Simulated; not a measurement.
# ZnH2S2 (model structure): what the settings do to the optical spectrum, part 2 of 2

Settings are changed, step by step, from a base run on ZnH2S2 (model structure). The structure is a model built here, which may or may not match a known phase.

DFT, PBE, plane-wave PAW, default files, scalar-relativistic, independent-particle optical response without local fields.

So far. Step 4 (Sum at the mesh points, 11×11×1): The static polarisability stays at 2.04 Å and the least direct gap stays at 2.87 eV, in 42 % of the base run's time. Step 5 (Cutoff, 300 eV): The static polarisability goes from 2.04 to 2.03 Å, the least direct gap goes from 2.87 to 2.88 eV, the onset goes from 2.87 to 2.88 eV and the strongest peak hardly moves (5.300 to 5.305 eV), in 77 % of the base run's time.

### 7. Uniaxial strain, x +4.0 %

Deforming the cell changes overlaps and with them gaps and oscillator strengths.

Contents of input.yaml:

```yaml
crystal:
  lattice:
    - [4.0557897262, -2.8e-09, 0.0]
    - [-2.0278948605, 3.3773239777, 0.0]
    - [0.0, 0.0, 20.1]
  atoms:
    - { symbol: Zn, position: [0.3333333333, 0.6666666667, 0.5] }
    - { symbol: S, position: [0.0, 0.0, 0.5595810355] }
    - { symbol: S, position: [0.6666666667, 0.3333333333, 0.4404189645] }
    - { symbol: H, position: [0.0, 0.0, 0.6269864253] }
    - { symbol: H, position: [0.6666666667, 0.3333333333, 0.3730135747] }
kpoints:
  mp_grid: { grid: [8, 8, 1] }
scf:
  occupations: { method: fixed }
hamiltonian:
  xc: pbe
  pseudopotentials: { kind: paw }
output:
  optics:
    e_range: [0, 20]
    de: 0.05
    sigma: 0.05
    nscf_kmesh: { grid: [12, 12, 1] }
    bands: { spectra_wanted_up_to: 20 }
```

Launch:

```console
$ dft run input.yaml --threads 4 --pin off --max-ram 8192MiB --backend cpu --events-out ev --progress --plain --runs-dir out
```

Numbers of over 12 decimals in the logs are rounded to 6 here.

The log of the run:

```text
[...]
Crystal: 5 atoms, lattice volume = 275.324 Å³
Basis set: ecut = 420 eV, 5411 PW (Γ)
Bands: 18, of which v1, the nominal top of the filled ones, is band 13 counted from 1 (12 counted from 0)
[...]
k-points: 21 of 64
[...]
SCF 1 converged in 10 iterations: F = -5156.116428 eV  dr2 = 1.49e-12
[...]
SCF converged after 10 iterations
Free energy (F): -5156.116428 eV
[...]
Fermi energy:    -2.336053 eV
[...]
(head of the table of spectra)
# eps_inf(xx yy zz) = 2.284375 2.273032 2.093998
# eps_inf_bands = all
# eps_inf_summed_bands(xx yy zz) = 2.271692 2.260364 2.082379
# eps_inf_completed(xx yy zz) = 2.284375 2.273032 2.093998
# k_sum = mesh_cells
# eps2_relative_error = 0.0005
# eps_inf_relative_error = 0.0041
# f_sum_n_eff(xx yy zz) = 14.958984 14.964418 15.426950 of n_electrons = 26.000000
# f_sum_n_eff_momentum_only(xx yy zz) = 17.925955 17.943935 18.423501
# n_bands = 98
# n_bands_set_by = photon_energy
# valid_up_to_ev = 26.405374
# evaluated_top_ev = 41.550000
# all_electron_strengths = true
# band_completion = completed
# lanczos_steps = 6
# wanted_up_to_ev = 20.000000
# change_inside_cells = 0.0003 (estimated)
```

Run time: 39 s. Hardware: 4 threads of AMD EPYC 7R43, shared host; peak memory 1.7 GiB.

Read-outs, printed or worked out from the files:

```
static polarisability along x                         : 2.054 Å
onset (0.5 % absorbance, or the direct gap if higher) : 2.752 eV
strongest absorbance peak                             : 5.160 eV
peak absorbance                                       : 21.60 %
least direct gap on the mesh                          : 2.747 eV
bands summed                                          : 98
spectra valid up to                                   : 26.41 eV
electrons in the f-sum                                : 14.96
```

The atoms keep their fractional positions in the strained cell; they aren't relaxed.

The static polarisability goes from 2.04 to 2.05 Å, the least direct gap goes from 2.87 to 2.75 eV, the onset goes from 2.87 to 2.75 eV and the strongest peak goes from 5.30 to 5.16 eV, at 2.2 times the base run's time.

### 8. Scissors of 0.8 eV

A scissors shift moves all empty bands up rigidly, as a cheap stand-in for the quasiparticle correction.

Edit input.yaml of step 7 so:

```diff
@@ -2,4 +2,4 @@
   lattice:
-    - [4.0557897262, -2.8e-09, 0.0]
-    - [-2.0278948605, 3.3773239777, 0.0]
+    - [3.8997978137, -2.8e-09, 0.0]
+    - [-1.9498989044, 3.3773239777, 0.0]
     - [0.0, 0.0, 20.1]
@@ -23,2 +23,3 @@
     sigma: 0.05
+    scissors: 0.8
     nscf_kmesh: { grid: [12, 12, 1] }
```

The log of the run:

```text
[...]
Crystal: 5 atoms, lattice volume = 264.735 Å³
Basis set: ecut = 420 eV, 5227 PW (Γ)
Bands: 18, of which v1, the nominal top of the filled ones, is band 13 counted from 1 (12 counted from 0)
[...]
k-points: 10 of 64
[...]
SCF 1 converged in 10 iterations: F = -5156.142775 eV  dr2 = 5.91e-13
[...]
SCF converged after 10 iterations
Free energy (F): -5156.142775 eV
[...]
Fermi energy:    -2.170472 eV
[...]
(head of the table of spectra)
# eps_inf(xx yy zz) = 2.126712 2.126712 2.023068
# eps_inf_bands = all
# eps_inf_summed_bands(xx yy zz) = 2.113348 2.113348 2.010947
# eps_inf_completed(xx yy zz) = 2.126712 2.126712 2.023068
# k_sum = mesh_cells
# eps2_relative_error = 0.0005
# eps_inf_relative_error = 0.0042
# f_sum_n_eff(xx yy zz) = 14.891509 14.891509 15.380624 of n_electrons = 26.000000
# f_sum_n_eff_momentum_only(xx yy zz) = 17.836719 17.836719 18.357730
# n_bands = 91
# n_bands_set_by = photon_energy
# valid_up_to_ev = 25.984245
# evaluated_top_ev = 41.600000
# all_electron_strengths = true
# band_completion = completed
# lanczos_steps = 6
# wanted_up_to_ev = 20.000000
# change_inside_cells = 0.0003 (estimated)
```

The job ended after 18 s (4 threads; peak memory 1.4 GiB; 67 s of CPU time).

Numbers from this step:

| Quantity | Value |
| --- | --- |
| static polarisability along x | 1.802 Å |
| onset (0.5 % absorbance, or the direct gap if higher) | 3.666 eV |
| strongest absorbance peak | 6.100 eV |
| peak absorbance | 29.15 % |
| least direct gap on the mesh | 3.666 eV |
| bands summed | 91 |
| spectra valid up to | 25.98 eV |
| electrons in the f-sum | 14.89 |

The absorbance of the free sheet has structure finer than the step of the table below, so its rows give means over 0.5 eV, whole bins alone (the curve runs from 0 to 20 eV). Peaks (eV: height): base run 5.30: 26.6, 6.60: 16.3, 10.80: 9.33, 13.50: 9.86; scissors of 0.8 eV 6.10: 29.2, 7.40: 17.9, 11.60: 9.95, 14.30: 10.4.

The runs together. Absorbance of the free sheet against photon energy; means over each step:

| photon energy (eV) | base run (%) | scissors of 0.8 eV (%) |
| --- | --- | --- |
| 2.5 | 6.3e-5 | 0 |
| 3.0 | 1.48 | 0 |
| 3.5 | 2.06 | 0.322 |
| 4.0 | 3.62 | 2.61 |
| 4.5 | 6.17 | 2.18 |
| 5.0 | 9.42 | 6.10 |
| 5.5 | 13.7 | 7.78 |
| 6.0 | 7.15 | 16.0 |
| 6.5 | 11.4 | 10.4 |
| 7.0 | 11.9 | 8.15 |
| 7.5 | 8.93 | 14.8 |
| 8.0 | 10.3 | 11.4 |
| 8.5 | 9.70 | 9.91 |
| 9.0 | 8.37 | 11.4 |
| 9.5 | 8.79 | 9.83 |
| 10.0 | 8.99 | 9.01 |
| 10.5 | 7.15 | 9.60 |
| 11.0 | 6.74 | 9.16 |
| 11.5 | 5.40 | 7.81 |
| 12.0 | 6.27 | 5.77 |
| 12.5 | 6.72 | 6.40 |
| 13.0 | 6.95 | 6.55 |
| 13.5 | 7.40 | 7.48 |
| 14.0 | 4.23 | 7.54 |
| 14.5 | 3.21 | 6.53 |
| 15.0 | 3.21 | 3.96 |
| 15.5 | 3.21 | 3.29 |
| 16.0 | 2.85 | 3.50 |
| 16.5 | 3.47 | 3.17 |
| 17.0 | 3.33 | 2.98 |
| 17.5 | 2.56 | 3.82 |
| 18.0 | 2.41 | 3.23 |
| 18.5 | 2.37 | 2.42 |
| 19.0 | 2.05 | 2.58 |
| 19.5 | 2.20 | 2.41 |

The static polarisability goes from 2.04 to 1.80 Å, the least direct gap goes from 2.87 to 3.67 eV, the onset goes from 2.87 to 3.67 eV and the strongest peak goes from 5.30 to 6.10 eV, at about the same cost.

### 9. Runs side by side

Missteps, static runs and runs along another axis are left out of this table.

Times are for 4 threads of AMD EPYC 7R43, shared host. Results by setting:

| no. | run | static polarisability along x (Å) | least direct gap on the mesh (eV) | time | memory (GiB) |
| --- | --- | --- | --- | --- | --- |
| 1 | spectrum | 2.038 | 2.866 | 18 s | 1.4 |
| 2 | sum at the mesh points, 11×11×1 (k not converged) | 2.039 | 2.866 | 7.4 s | 0.74 |
| 3 | cutoff, 300 eV | 2.028 | 2.883 | 14 s | 1.0 |
| 4 | uniaxial strain, x +4.0 % | 2.054 | 2.747 | 39 s | 1.7 |
| 5 | scissors of 0.8 eV | 1.802 | 3.666 | 18 s | 1.4 |

### 10. What came out

| Item | Value |
| --- | --- |
| static polarisability along x | 2.04 Å |
| onset (0.5 % absorbance, or the direct gap if higher) | 2.87 eV |
| strongest absorbance peak | 5.30 eV |
| peak absorbance | 26.6 % |

**Reading.** The static polarisability, missteps apart, moves most in “scissors of 0.8 eV” (-12 %). It changes by under 1 % in “uniaxial strain, x +4.0 %”, “cutoff, 300 eV” and “sum at the mesh points, 11×11×1”. In the base run the highest peak of the absorbance is 26.6 % of normally incident light, at 5.30 eV (E ∥ x, up to 20 eV). Across the runs of step 9 the static polarisability along x runs from 1.80 Å (scissors of 0.8 eV) to 2.05 Å (uniaxial strain, x +4.0 %), while the wall time spans a factor of 5.2. Excitons and phonon-assisted transitions are missing, and so are local fields; PBE gaps are as a rule too small, which pulls the onset down and the polarisability up. In the base run ε includes the program's bounded estimate of what the bands above those summed add. In the base run the cell is 20.1 Å high, and the in-plane polarisability is (ε − 1) times that height over 4π; a run in another cell uses its own height.

[Logs are printed without paths, hosts, clocks, repeated set-up lines and the standing remarks that a program may print on its own settings, such as how far it seeks lower states.]

[Hosts, paths, dates, database ids (printed as entryN), source tags and the programs' standing remarks are cut or masked in the printed files.]
